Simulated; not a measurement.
# ZnSe (F-43m): Se_Zn, q = +2

Wanted: the geometry of Se_Zn at charge +2 in ZnSe (F-43m), and the states that it brings. We take a cell of 54 host atoms with 1 Zn taken out and 1 Se put in.

Calculated with an electronic-structure code; plane-wave PAW DFT, r2SCAN and PBEsol; relaxation and single points of a defect supercell at fixed charge in a uniform background.

Report form: the programs' logs are mostly left out.

## Step 1: Starting point

The cell holds 54 atoms: 26 Zn and 28 Se. Its edges and angles: a = 12.017 Å, b = 12.017 Å, c = 12.017 Å, α = 60.0°, β = 60.0°, γ = 60.0°. It derives from ZnSe (space group F-43m). Nearest the centre at fractional (0.333, 0.667, 0.667): Se35 at 0.00 Å, Se30 at 2.45 Å, Se34 at 2.45 Å, Se36 at 2.45 Å, Se18 at 2.45 Å, Zn53 at 4.01 Å, Zn51 at 4.01 Å, Zn47 at 4.01 Å. The cell carries charge +2.

Structure file:

```xyz
54
Lattice="0.0000 8.4973 8.4973 8.4973 0.0000 8.4973 8.4973 8.4973 0.0000" Properties=species:S:1:pos:R:3 pbc="T T T"
Zn    0.0000    0.0000    0.0000
Se    1.4162    1.4162    1.4162
Zn    2.8324    2.8324    0.0000
Se    4.2487    4.2487    1.4162
Zn    5.6649    5.6649    0.0000
Se    7.0811    7.0811    1.4162
Zn    2.8324    0.0000    2.8324
Se    4.2487    1.4162    4.2487
Zn    5.6649    2.8324    2.8324
Se    7.0811    4.2487    4.2487
Zn    8.4973    5.6649    2.8324
Se    9.9135    7.0811    4.2487
Zn    5.6649    0.0000    5.6649
Se    7.0811    1.4162    7.0811
Zn    8.4973    2.8324    5.6649
Se    9.9135    4.2487    7.0811
Zn   11.3298    5.6649    5.6649
Se   12.7460    7.0811    7.0811
Zn    0.0000    2.8324    2.8324
Se    1.4162    4.2487    4.2487
Zn    2.8324    5.6649    2.8324
Se    4.2487    7.0811    4.2487
Zn    5.6649    8.4973    2.8324
Se    7.0811    9.9135    4.2487
Zn    2.8324    2.8324    5.6649
Se    4.2487    4.2487    7.0811
Zn    5.6649    5.6649    5.6649
Se    7.0811    7.0811    7.0811
Zn    8.4973    8.4973    5.6649
Se    9.9135    9.9135    7.0811
Zn    5.6649    2.8324    8.4973
Se    7.0811    4.2487    9.9135
Zn    8.4973    5.6649    8.4973
Se    9.9135    7.0811    9.9135
Se   11.3298    8.4973    8.4973
Se   12.7460    9.9135    9.9135
Zn    0.0000    5.6649    5.6649
Se    1.4162    7.0811    7.0811
Zn    2.8324    8.4973    5.6649
Se    4.2487    9.9135    7.0811
Zn    5.6649   11.3298    5.6649
Se    7.0811   12.7460    7.0811
Zn    2.8324    5.6649    8.4973
Se    4.2487    7.0811    9.9135
Zn    5.6649    8.4973    8.4973
Se    7.0811    9.9135    9.9135
Zn    8.4973   11.3298    8.4973
Se    9.9135   12.7460    9.9135
Zn    5.6649    5.6649   11.3298
Se    7.0811    7.0811   12.7460
Zn    8.4973    8.4973   11.3298
Se    9.9135    9.9135   12.7460
Zn   11.3298   11.3298   11.3298
Se   12.7460   12.7460   12.7460
```

Screening for the image-charge correction: ε∞ = 7.48, ε0 = 10.54, computed on the host (DFPT, PBEsol, on the r2SCAN cell), and a cell off the functional's own equilibrium shifts the ionic part.

The cell's shortest repeat is 12.0 Å.

## Step 2: Relaxing the atoms, r2SCAN

Random displacements of about 0.05 Å break the site symmetry at the start, so that the relaxation can reach a distorted minimum if there is one. Forces are taken at one point at (¼, ¼, ¼). The cell holds 2 electrons fewer than the neutral one, with a uniform background that keeps it neutral on the whole.

qp2.relax/input.yaml

```yaml
crystal:
  lattice:
    - [0.0, 2.8324425, 2.8324425]
    - [2.8324425, 0.0, 2.8324425]
    - [2.8324425, 2.8324425, 0.0]
  atoms:
    - { symbol: Zn, position: [0.0, 0.0, 0.0] }
    - { symbol: Se, position: [0.25, 0.25, 0.25] }
  supercell: [3, 3, 3]
  defects: [{ substitution: { at: 34, symbol: Se } }]
total_charge: 2
basis:
  ecutwfc: 500
  xc_grid: 2
hamiltonian:
  xc: r2scan
  pseudopotentials: { kind: paw, paw: { folder: soft_1 } }
kpoints:
  mp_grid: { grid: [1, 1, 1], shift: [0.25, 0.25, 0.25] }
scf:
  occupations: { method: fixed }
  max_iter: 80
output:
  forces: true
  charged_corrections: { epsilon: 7.48, static_epsilon: 10.54 }
relax:
  f_tol: 0.02
  max_steps: 80
  random_displacement: { amplitude: 0.05, seed: 5048 }
checkpoint:
  write: "../qp2.relax.run"
  compress: false
  write_wavefunctions: true
  write_every: 100000
```

Started as:

```console
$ dft run input.yaml --threads 32 --pin off --max-ram 56524MiB --backend cuda --events-out ev --progress --plain --runs-dir out --max-vram 78GiB
```

Run time: 8.2 s. Hardware: 1 × NVIDIA GB200 with 32 threads of Arm Neoverse V2, shared host; peak memory 2.1 GiB.

Step by step:

| step | energy less that of the first step (eV) | largest force component (eV/Å) |
| --- | --- | --- |
| 1 | 0.0000 | 1.0276 |
| 2 | -1.1113 | 0.3227 |
| 3 | -1.2230 | 0.2541 |
| 4 | -1.1936 | 0.6347 |
| 5 | -1.2476 | 0.0352 |
| 6 | -1.2414 | 0.0868 |
| 7 | -1.2498 | 0.0127 |

Relaxation steps 4, 6 were tried and not accepted.

The atoms that moved most (Å, from the sites as typed, ahead of the random displacement, the mean shift of all atoms taken out):

| atom | dx | dy | dz | length |
| --- | --- | --- | --- | --- |
| Se30 | -0.093 | 0.164 | -0.094 | 0.210 |
| Se18 | 0.162 | -0.094 | -0.092 | 0.208 |
| Se34 | -0.094 | -0.095 | 0.160 | 0.208 |
| Zn31 | 0.061 | 0.061 | -0.136 | 0.161 |
| Zn53 | -0.135 | 0.061 | 0.061 | 0.160 |
| Zn23 | 0.061 | -0.134 | 0.061 | 0.159 |
| Zn25 | 0.066 | 0.076 | -0.072 | 0.123 |
| Zn5 | 0.075 | -0.072 | 0.066 | 0.123 |

The largest force component ends at 0.0127 eV/Å, within the tolerance of 0.02 eV/Å. The energy fell by 1.25 eV, counted from the randomly displaced start.

Neighbours of Se35 at the end:

| atom | distance (Å) |
| --- | --- |
| Se36 | 2.420 |
| Se18 | 2.641 |
| Se34 | 2.642 |
| Se30 | 2.644 |
| Zn29 | 4.026 |
| Zn17 | 4.027 |
| Zn33 | 4.030 |
| Zn5 | 4.110 |
| Zn51 | 4.110 |
| Zn21 | 4.110 |
| Zn13 | 4.110 |
| Zn25 | 4.111 |
| Zn47 | 4.112 |
| Zn23 | 4.127 |
| Zn31 | 4.128 |
| Zn53 | 4.128 |

## Step 3: Single point

Defect states can disperse in a cell of this size, so the energy is taken again at a 2×2×2 shifted mesh, on the relaxed structure. This run also reports how far each state near the gap is spread.

The sampling is now a 2×2×2 shifted mesh.

qp2.point/input.yaml

```yaml
crystal:
  checkpoint: "../qp2.relax.run"
  host: checkpoint
total_charge: 2
basis:
  ecutwfc: 500
  xc_grid: 2
hamiltonian:
  xc: r2scan
  pseudopotentials: { kind: paw, paw: { folder: soft_1 } }
kpoints:
  mp_grid: { grid: [2, 2, 2], shift: [0.5, 0.5, 0.5] }
scf:
  occupations: { method: fermi_dirac, width: 0.01 }
  max_iter: 80
output:
  forces: true
  eigenvalues: true
  charged_corrections:
    epsilon: 7.48
    static_epsilon: 10.54
    defect_position: [0.333333, 0.666667, 0.666667]
  eigenstates: { localisation: true }
  populations: true
checkpoint:
  read: "../qp2.relax.run"
  write: "../qp2.point.run"
  compress: false
  write_wavefunctions: false
  write_every: 100000
```

It took 5.1 s on 1 × NVIDIA GB200 with 32 threads; peak memory 2.8 GiB.

Under r2SCAN at a 2×2×2 shifted mesh the largest force component on this structure is 0.24 eV/Å, so it isn't at rest in these settings.

From eigenstates.tsv, first k-point; energies on the run's zero. The participation number counts the atoms that a state is spread over, of 54; bands count from 0.

| spin | band | energy (eV) | occupation | participation | largest share on | share |
| --- | --- | --- | --- | --- | --- | --- |
| both | 373 | 5.646 | 2.00 | 36.2 | Se48 | 0.04 |
| both | 374 | 5.695 | 2.00 | 40.6 | Se30 | 0.05 |
| both | 375 | 5.804 | 2.00 | 40.1 | Se12 | 0.04 |
| both | 376 | 5.804 | 2.00 | 40.0 | Se16 | 0.04 |
| both | 377 | 6.239 | 2.00 | 36.9 | Se2 | 0.05 |
| both | 378 | 6.239 | 2.00 | 36.9 | Se44 | 0.05 |
| both | 379 | 7.354 | 0.00 | 5.2 | Se35 | 0.33 |
| both | 380 | 7.358 | 0.00 | 5.1 | Se35 | 0.33 |
| both | 381 | 7.715 | 0.00 | 4.1 | Se35 | 0.37 |
| both | 382 | 8.842 | 0.00 | 51.6 | Zn1 | 0.02 |
| both | 383 | 9.535 | 0.00 | 42.4 | Zn31 | 0.04 |

Under r2SCAN at the first k-point of a 2×2×2 shifted mesh, the highest filled state is spread over 37 of 54 atoms, and the lowest empty one, 1.11 eV above it, is spread over 5 of 54 atoms.

## Step 4: Single point, PBEsol

PBEsol on the same structure is run to see how far the result rests on the functional, though not on the errors that semilocal functionals share.

qp2.pbesol/input.yaml

```yaml
crystal:
  checkpoint: "../qp2.relax.run"
  host: checkpoint
total_charge: 2
basis:
  ecutwfc: 420
  xc_grid: 2
hamiltonian:
  xc: pbesol
  pseudopotentials: { kind: paw, paw: { folder: soft_1 }, xc_functional: pbe }
kpoints:
  mp_grid: { grid: [2, 2, 2], shift: [0.5, 0.5, 0.5] }
scf:
  occupations: { method: fermi_dirac, width: 0.01 }
  max_iter: 80
output:
  forces: true
  eigenvalues: true
  charged_corrections:
    epsilon: 7.48
    static_epsilon: 10.54
    defect_position: [0.333333, 0.666667, 0.666667]
checkpoint:
  write: "../qp2.pbesol.run"
  compress: false
  write_wavefunctions: false
  write_every: 100000
```

Elapsed: 3 s, on 1 × NVIDIA GB200 with 32 threads; peak memory 1.4 GiB.

Under PBEsol at a 2×2×2 shifted mesh the largest force component on this structure is 0.30 eV/Å, so it isn't at rest in these settings. Filled and empty levels lie 0.81 eV apart.

From the caveats of place-levels on the r2SCAN run of this state at a 2×2×2 shifted mesh, each cut to its opening words:

- charge +2: its alignment with the host at atomic sites is doubtful: the mean over the far sites moves by -0.1053 eV from their farther parts to their nearer, more than [...]
- charge +2: its sublattices stand up to 0.0089 Å off the host's, which by the two runs' forces adds about +0.02 eV to its energy against the host's, and moves the band [...]

## Step 5: Results

- charge: +2
- total moment: none, the run has no spin polarisation
- energy gained in the first finished relaxation of this state as set up: 1.25 eV, from the randomly displaced start
- largest displacement from the ideal sites (r2SCAN): 0.21 Å
- neighbours of Se35 (r2SCAN): Se 2.42, Se 2.64, Se 2.64, Se 2.64, Zn 4.03, Zn 4.03, Zn 4.03 Å
- move of Se35 off its site: 0.04 Å
- highest filled state at the first k-point: spread over 37 of 54 atoms
- lowest empty state at the first k-point: 1.11 eV above it, spread over 5 of 54 atoms

In words: At charge +2 the cell relaxes by 1.25 eV from its start (a figure that depends in part on that start) in its first finished relaxation; after the last one (r2SCAN) atoms stand up to 0.21 Å from the ideal sites; at the first k-point the highest filled state is spread over 37 of 54 atoms and the lowest empty one lies 1.11 eV above it. place-levels (r2SCAN) holds charge +2 at 0 μB, and puts (+2/+1) at -0.12 eV above the valence top, with a gap of 1.86 eV. The energy fell by 1.250 eV from the randomly displaced start; against the sites as typed, Se30 ends farthest off, by 0.21 Å, once the mean shift is taken out. Under r2SCAN at a 2×2×2 shifted mesh the largest force component on this structure is 0.24 eV/Å, so it isn't at rest in these settings. Against a neutral run at the same places, place-levels reads the difference in charge as narrow (0.82 Å where it is widest against the cell, wide from 1.70 Å); the carrier so read can be that of either run. What this leaves open: r2SCAN makes the gap too small and tends to spread out bound carriers; force components of up to 0.24 eV/Å remain in a run at the final settings.

[Logs are printed without paths, hosts, clocks, repeated set-up lines and the standing remarks that a program may print on its own settings, such as how far it seeks lower states.]

[Hosts, paths, dates, database ids (printed as entryN), source tags and the programs' standing remarks are cut or masked in the printed files.]

[A defect's name tells the site on which it was built; relaxed atoms can leave that site.]

[For some hosts the program warned that the k-mesh of the response run may be too coarse for force constants and the static dielectric constant; such warnings are not shown here.]
